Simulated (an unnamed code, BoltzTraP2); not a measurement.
## GaN: deformation potentials from strained cells

Wanted: volume and shear deformation potentials of GaN, with elastic constants from the same runs. The cell was relaxed beforehand at this level; its volume lies 3.4 % under that of the starting entry.

Main program and level: unnamed code; DFT LDA, scalar-relativistic, plane waves, PAW.

## Step 1: Set-up

Symmetry: F-43m, No. 216, cubic system. Conventional cell: a = 4.455 Å, b = 4.455 Å, c = 4.455 Å, α = 90.00°, β = 90.00°, γ = 90.00°. Nearest to Ga lie 4 N at 1.93 Å. Nearest to N lie 4 Ga at 1.93 Å. Farther neighbours and most contacts between anions are not listed.

## Step 2: Tight relaxation

The runs that follow take small differences, which need a base closer to rest than an ordinary relaxation gives.

input.yaml reads:

```yaml
crystal:
  lattice:
    - [0.0, 2.2277008339, 2.2277008339]
    - [2.2277008339, 0.0, 2.2277008339]
    - [2.2277008339, 2.2277008339, 0.0]
  atoms:
    - { symbol: Ga, position: [0.0, 0.0, 0.0] }
    - { symbol: "N", position: [0.25, 0.25, 0.25] }
kpoints:
  mp_grid: { grid: [10, 10, 10] }
hamiltonian:
  xc: lda
scf:
  occupations: { method: fixed }
output:
  forces: true
  stress: true
  eigenvalues: true
  write_density: true
  write_potential: true
  elf: true
  volumetric_format: npy
relax:
  adjacent_minimum: "off"
  f_tol: 0.001
  max_steps: 60
  cell: { stress_tol: 0.01 }
```

Command:

```console
> dft run input.yaml --threads 2 --pin off --max-ram 5120MiB --backend cpu --events-out ev --progress --plain --runs-dir out
```

Numbers of over 12 decimals in the logs are rounded to 6 here.

The log of the run:

```text
Engine: dft, aarch64-unknown-linux-gnu
Pseudopotentials: kind: paw
Pseudopotential: Ga, paw, valence charge 13, recommended cutoff 420 eV (normal), Ga.paw
Pseudopotential: N, paw, valence charge 5, recommended cutoff 420 eV (normal), N.paw
Functional definition: SPW92
  exchange = slater_x
  correlation = pw_c
Crystal: 2 atoms, lattice volume = 22.111 Å³
Basis set: ecut = 420 eV, 411 PW (Γ)
[...]
--- Relaxed structure (1 steps of the walk, 1 accepted, 1 SCFs on fresh bases) ---
  F+E_penalty+E_count = -4082.08345771 eV   max|allowed force component| = 2.035e-16 eV/Å   (the final SCF, on the basis selected at the relaxed cell)
  cell:  # Å, volume = 22.1106 Å³
    - [0.0, 2.2277008339, 2.2277008339]
    - [2.2277008339, 0.0, 2.2277008339]
    - [2.2277008339, 2.2277008339, 0.0]
  atoms:
    - { symbol: Ga, position: [0.0, 0.0, 0.0] }
    - { symbol: N, position: [0.25, 0.25, 0.25] }
[key lines of the parts left out:]
SCF converged after 5 iterations
Free energy (F): -4082.083458 eV
Fermi energy:    9.817404 eV
P = ⅓ Tr σ = -0.0032 GPa (-0.032 kbar)
```

Run time: 2.2 s. Hardware: 2 threads of Arm Neoverse V1, shared host; peak memory 0.29 GiB.

Little changed from the start: no atom moved by 0.005 Å and no cell edge by 0.1 %.

Numbers from this step:

```
free energy                         : -4082.0835 eV
pressure                            : -0.003241 GPa
energy per atom                     : -2041.0417 eV
volume per atom                     : 11.06 Å³
VBM k                               : 0, 0, 0
CBM k                               : 0, 0, 0
gap on the ground-state mesh        : 1.955 eV
direct gap on the ground-state mesh : 1.955 eV
```

## Step 3: Curvature at the band edges

The curvature is taken from levels at small steps around each extremum, in 13 directions and at two step lengths.

input.yaml, the sections that differ from step 2:

```yaml
scf:
  occupations: { method: gaussian, width: 0.01 }
  n_extra_bands: 8
output:
  eigenvalues: true
  eigenstates:
    kpoints:
      - [0.0, 0.0, 0.0]
      - [0.0, 0.002836397, 0.002836397]
      - [0.002836397, 0.0, 0.002836397]
      - [0.002836397, 0.002836397, 0.0]
      - [0.002005635, 0.002005635, 0.004011271]
      - [-0.002005635, 0.002005635, 0.0]
      - [0.002005635, 0.004011271, 0.002005635]
      - [-0.002005635, 0.0, 0.002005635]
      [... 98 more points cut here ...]
checkpoint:
  read: start.run
  write: ck
  compress: false
  write_wavefunctions: false
  write_every: 100000
# crystal, kpoints, hamiltonian: as in step 2
# relax: removed
```

The log of the run:

```text
[...]
Crystal: 2 atoms, lattice volume = 22.111 Å³
Basis set: ecut = 420 eV, 411 PW (Γ)
Bands: 17, of which v1, the nominal top of the filled ones, is band 9 counted from 1 (8 counted from 0)
Symmetry: 24 space group operations
[...]
k-points: 47 of 1000 (time reversal used)
[...]
--- Band table (eV; the first three rows and the last of 47) ---
  k-point 0: bands = [... 5 lower, -3.4610, 9.8174, 9.8174, 9.8174, 11.7724, 20.1495, 20.1495, 20.1495, ... 4 higher]
  k-point 1: bands = [... 5 lower, -3.4625, 8.7343, 9.7034, 9.7034, 12.5867, 19.6485, 20.3199, 20.3199, ... 4 higher]
  k-point 2: bands = [... 5 lower, -3.4614, 6.8720, 9.4257, 9.4257, 13.6456, 18.8701, 20.5918, 20.5918, ... 4 higher]
  k-point 46: bands = [... 5 lower, -1.2962, 3.8450, 6.0312, 6.0372, 15.6122, 18.1709, 20.6875, 20.9715, ... 4 higher]
[key lines of the parts left out:]
SCF converged after 6 iterations
Free energy (F): -4082.083458 eV
Fermi energy:    10.794936 eV
```

It took 2.7 s on 2 threads; peak memory 0.27 GiB.

This step gave:

- gap: 1.955 eV
- least direct gap at the extrema: 1.955 eV

Principal masses from central differences at 0.008 and 0.03 1/Å; none where several bands meet, where no mass tensor could be fitted or where the gap at the point is too small for a parabola. Band extrema:

| band | point | k1 | k2 | k3 | valleys in the zone | degeneracy | E - E_VBM (eV) | direct gap there (eV) | m1 (m_e) | m2 (m_e) | m3 (m_e) | DOS mass of one valley (m_e) | conductivity mass (m_e) | non-parabolicity (1/eV) |
| --- | --- | --- | --- | --- | --- | --- | --- | --- | --- | --- | --- | --- | --- | --- |
| conduction | Γ | 0 | 0 | 0 | 1 | 1 | 1.955 | 1.955 | 0.177 | 0.177 | 0.177 | 0.177 | 0.177 | - |
| valence | Γ | 0 | 0 | 0 | 1 | 3 | 0 | 1.955 | - | - | - | - | - | - |

The refined gap is 1.955 eV, within a few meV of the value on the ground-state mesh. The valence top is threefold here, which spin–orbit coupling would split.

## Step 4: Strained cell: uniform, +0.5 %

Uniform scaling of the cell gives the volume potentials and the stiffness against it.

The cell differs from the one that the last finished run ended in (a 3.150 → 3.166 Å, b 3.150 → 3.166 Å, c 3.150 → 3.166 Å).

input.yaml reads:

```yaml
crystal:
  lattice:
    - [0.0, 2.2388393381, 2.2388393381]
    - [2.2388393381, 0.0, 2.2388393381]
    - [2.2388393381, 2.2388393381, 0.0]
  atoms:
    - { symbol: Ga, position: [0.0, 0.0, 0.0] }
    - { symbol: "N", position: [0.25, 0.25, 0.25] }
kpoints:
  mp_grid: { grid: [8, 8, 8] }
hamiltonian:
  xc: lda
scf:
  occupations: { method: gaussian, width: 0.01 }
  n_extra_bands: 8
output:
  forces: true
  stress: true
  eigenvalues: true
  eigenstates: { kpoints: [[0.0, 0.0, 0.0], [0.0, 0.0, 0.0]] }
  write_potential: true
  volumetric_format: npy
```

The log of the run:

```text
[...]
Crystal: 2 atoms, lattice volume = 22.444 Å³
Basis set: ecut = 420 eV, 411 PW (Γ)
Bands: 17, of which v1, the nominal top of the filled ones, is band 9 counted from 1 (8 counted from 0)
Symmetry: 24 space group operations
[...]
k-points: 29 of 512 (time reversal used)
[...]
k-point 0: bands = [... 5 lower, -3.6920, 9.5840, 9.5840, 9.5840, 11.4409, 19.8216, 19.8216, 19.8216, ... 4 higher]
  k-point 1: bands = [... 5 lower, -3.6938, 8.0621, 9.4144, 9.4144, 12.5516, 19.1121, 20.0647, 20.0647, ... 4 higher]
  k-point 2: bands = [... 5 lower, -3.6375, 5.6763, 9.0417, 9.0417, 13.7108, 18.3051, 20.2914, 20.2914, ... 4 higher]
  k-point 28: bands = [... 5 lower, -1.5083, 3.7257, 5.7556, 5.7957, 15.7408, 18.0012, 19.8832, 20.5735, ... 4 higher]
[key lines of the parts left out:]
SCF converged after 6 iterations
Free energy (F): -4082.079857 eV
Fermi energy:    10.512491 eV
P = ⅓ Tr σ = -2.9484 GPa (-29.484 kbar)
```

It took 1.1 s on 2 threads; peak memory 0.27 GiB; 1.9 s of CPU time.

From the run's Fermi level; bands 1 to 9 are filled. Levels at the listed points:

| k1 | k2 | k3 | band 7 (eV) | band 8 (eV) | band 9 (eV) | band 10 (eV) | band 11 (eV) | band 12 (eV) |
| --- | --- | --- | --- | --- | --- | --- | --- | --- |
| 0 | 0 | 0 | -0.9285 | -0.9285 | -0.9285 | 0.9284 | 9.309 | 9.309 |
| 0 | 0 | 0 | -0.9285 | -0.9285 | -0.9285 | 0.9284 | 9.309 | 9.309 |

The pressure is -2.95 GPa.

The run ends at a pressure of -2.95 GPa.

## Step 5: Strained cell: uniform, -0.5 %

The opposite sign, so that central differences cancel the even orders.

The cell differs from the one that the last finished run ended in (a 3.166 → 3.135 Å, b 3.166 → 3.135 Å, c 3.166 → 3.135 Å).

input.yaml, the sections that differ from step 4:

```yaml
crystal:
  lattice:
    - [0.0, 2.2165623297, 2.2165623297]
    - [2.2165623297, 0.0, 2.2165623297]
    - [2.2165623297, 2.2165623297, 0.0]
  atoms:
    - { symbol: Ga, position: [0.0, 0.0, 0.0] }
    - { symbol: "N", position: [0.25, 0.25, 0.25] }
# kpoints, hamiltonian, scf, output: as in step 4
```

The log of the run:

```text
[...]
Crystal: 2 atoms, lattice volume = 21.781 Å³
Basis set: ecut = 420 eV, 411 PW (Γ)
Bands: 17, of which v1, the nominal top of the filled ones, is band 9 counted from 1 (8 counted from 0)
Symmetry: 24 space group operations
[...]
k-points: 29 of 512 (time reversal used)
[...]
k-point 0: bands = [... 5 lower, -3.2266, 10.0570, 10.0570, 10.0570, 12.1099, 20.4834, 20.4834, 20.4834, ... 4 higher]
  k-point 1: bands = [... 5 lower, -3.2287, 8.5399, 9.8815, 9.8815, 13.1987, 19.7720, 20.7351, 20.7351, ... 4 higher]
  k-point 2: bands = [... 5 lower, -3.2187, 6.0935, 9.4944, 9.4944, 14.3719, 18.9518, 20.9584, 20.9584, ... 4 higher]
  k-point 28: bands = [... 5 lower, -1.0168, 4.0820, 6.0941, 6.1148, 16.2744, 18.7817, 20.5944, 21.1719, ... 4 higher]
[key lines of the parts left out:]
SCF converged after 6 iterations
Free energy (F): -4082.079792 eV
Fermi energy:    11.083469 eV
P = ⅓ Tr σ = 3.1325 GPa (31.325 kbar)
```

Elapsed: 1 s, on 2 threads; peak memory 0.27 GiB.

From the run's Fermi level; bands 1 to 9 are filled. Levels at the listed points:

| k1 | k2 | k3 | band 7 (eV) | band 8 (eV) | band 9 (eV) | band 10 (eV) | band 11 (eV) | band 12 (eV) |
| --- | --- | --- | --- | --- | --- | --- | --- | --- |
| 0 | 0 | 0 | -1.026 | -1.026 | -1.026 | 1.026 | 9.4 | 9.4 |
| 0 | 0 | 0 | -1.026 | -1.026 | -1.026 | 1.026 | 9.4 | 9.4 |

The pressure is 3.13 GPa.

The run ends at a pressure of 3.13 GPa.

## Step 6: Strained cell: along z, +0.5 %

A stretch along z lowers the symmetry: it can split degenerate edges and shift valleys on the z axis against those on x and y.

The cell differs from the one that the last finished run ended in (a 3.135 → 3.158 Å, b 3.135 → 3.158 Å, c 3.135 → 3.150 Å).

input.yaml, the sections that differ from step 5:

```yaml
crystal:
  lattice:
    - [0.0, 2.2277008339, 2.2388393381]
    - [2.2277008339, 0.0, 2.2388393381]
    - [2.2277008339, 2.2277008339, 0.0]
  atoms:
    - { symbol: Ga, position: [0.0, 0.0, 0.0] }
    - { symbol: "N", position: [0.25, 0.25, 0.25] }
# kpoints, hamiltonian, scf, output: as in step 5
```

The log of the run:

```text
[...]
Crystal: 2 atoms, lattice volume = 22.221 Å³
Basis set: ecut = 420 eV, 411 PW (Γ)
Bands: 17, of which v1, the nominal top of the filled ones, is band 9 counted from 1 (8 counted from 0)
Symmetry: 8 space group operations
[...]
k-points: 59 of 512 (time reversal used)
[...]
k-point 0: bands = [... 5 lower, -3.5380, 9.7235, 9.7475, 9.7475, 11.6616, 20.0354, 20.0354, 20.0490, ... 4 higher]
  k-point 1: bands = [... 5 lower, -3.5401, 8.2198, 9.5581, 9.5777, 12.7650, 19.3291, 20.2854, 20.2868, ... 4 higher]
  k-point 2: bands = [... 5 lower, -3.4990, 5.8137, 9.1770, 9.2048, 13.9288, 18.5177, 20.4925, 20.5313, ... 4 higher]
  k-point 58: bands = [... 5 lower, -1.6869, 3.3660, 6.9267, 6.9267, 13.0283, 16.4415, 21.3979, 23.8090, ... 4 higher]
[key lines of the parts left out:]
SCF converged after 6 iterations
Free energy (F): -4082.082459 eV
Fermi energy:    10.704576 eV
P = ⅓ Tr σ = -1.0178 GPa (-10.178 kbar)
```

The job ended after 1.6 s (2 threads; peak memory 0.29 GiB; 3.1 s of CPU time).

From the run's Fermi level; bands 1 to 9 are filled. Levels at the listed points:

| k1 | k2 | k3 | band 7 (eV) | band 8 (eV) | band 9 (eV) | band 10 (eV) | band 11 (eV) | band 12 (eV) |
| --- | --- | --- | --- | --- | --- | --- | --- | --- |
| 0 | 0 | 0 | -0.981 | -0.957 | -0.957 | 0.957 | 9.331 | 9.331 |
| 0 | 0 | 0 | -0.981 | -0.957 | -0.957 | 0.957 | 9.331 | 9.331 |

At this level the gap is 1.91 eV on the k-mesh of the self-consistent run, which can miss the band edges.

## Step 7: Strained cell: along z, -0.5 %

The same strain reversed: the difference of the two runs gives the linear term.

The cell differs from the one that the last finished run ended in (a 3.158 → 3.143 Å, b 3.158 → 3.143 Å, γ 59.8 → 60.2°).

input.yaml, as its differences from that of step 6:

```diff
@@ -2,4 +2,4 @@
   lattice:
-    - [0.0, 2.2277008339, 2.2388393381]
-    - [2.2277008339, 0.0, 2.2388393381]
+    - [0.0, 2.2277008339, 2.2165623297]
+    - [2.2277008339, 0.0, 2.2165623297]
     - [2.2277008339, 2.2277008339, 0.0]
```

The log of the run:

```text
[...]
Crystal: 2 atoms, lattice volume = 22.000 Å³
Basis set: ecut = 420 eV, 411 PW (Γ)
Bands: 17, of which v1, the nominal top of the filled ones, is band 9 counted from 1 (8 counted from 0)
Symmetry: 8 space group operations
[...]
k-points: 59 of 512 (time reversal used)
[...]
k-point 0: bands = [... 5 lower, -3.3828, 9.8892, 9.8892, 9.9130, 11.8846, 20.2515, 20.2651, 20.2651, ... 4 higher]
  k-point 1: bands = [... 5 lower, -3.3850, 8.3788, 9.7136, 9.7332, 12.9806, 19.5490, 20.5082, 20.5109, ... 4 higher]
  k-point 2: bands = [... 5 lower, -3.3592, 5.9527, 9.3277, 9.3555, 14.1491, 18.7333, 20.7134, 20.7550, ... 4 higher]
  k-point 58: bands = [... 5 lower, -1.4953, 3.5570, 6.9954, 6.9954, 13.1428, 16.5461, 21.7259, 24.0365, ... 4 higher]
[key lines of the parts left out:]
SCF converged after 6 iterations
Free energy (F): -4082.082502 eV
Fermi energy:    10.898814 eV
P = ⅓ Tr σ = 1.0102 GPa (10.102 kbar)
```

Wall time 1.6 s (2 threads); peak memory 0.29 GiB; 3 s of CPU time.

From the run's Fermi level; bands 1 to 9 are filled. Levels at the listed points:

| k1 | k2 | k3 | band 7 (eV) | band 8 (eV) | band 9 (eV) | band 10 (eV) | band 11 (eV) | band 12 (eV) |
| --- | --- | --- | --- | --- | --- | --- | --- | --- |
| 0 | 0 | 0 | -1.01 | -1.01 | -0.9858 | 0.9858 | 9.353 | 9.366 |
| 0 | 0 | 0 | -1.01 | -1.01 | -0.9858 | 0.9858 | 9.353 | 9.366 |

The run ends at a pressure of 1.01 GPa.

(Part 1 of 2 ends here.)

[Launcher and loader lines and one remark on files are left out of these logs.]

[Logs are printed without paths, hosts, clocks, repeated set-up lines and the standing remarks that a program may print on its own settings, such as how far it seeks lower states.]

[Hosts, paths, dates, database ids (printed as entryN), source tags and the programs' standing remarks are cut or masked in the printed files.]
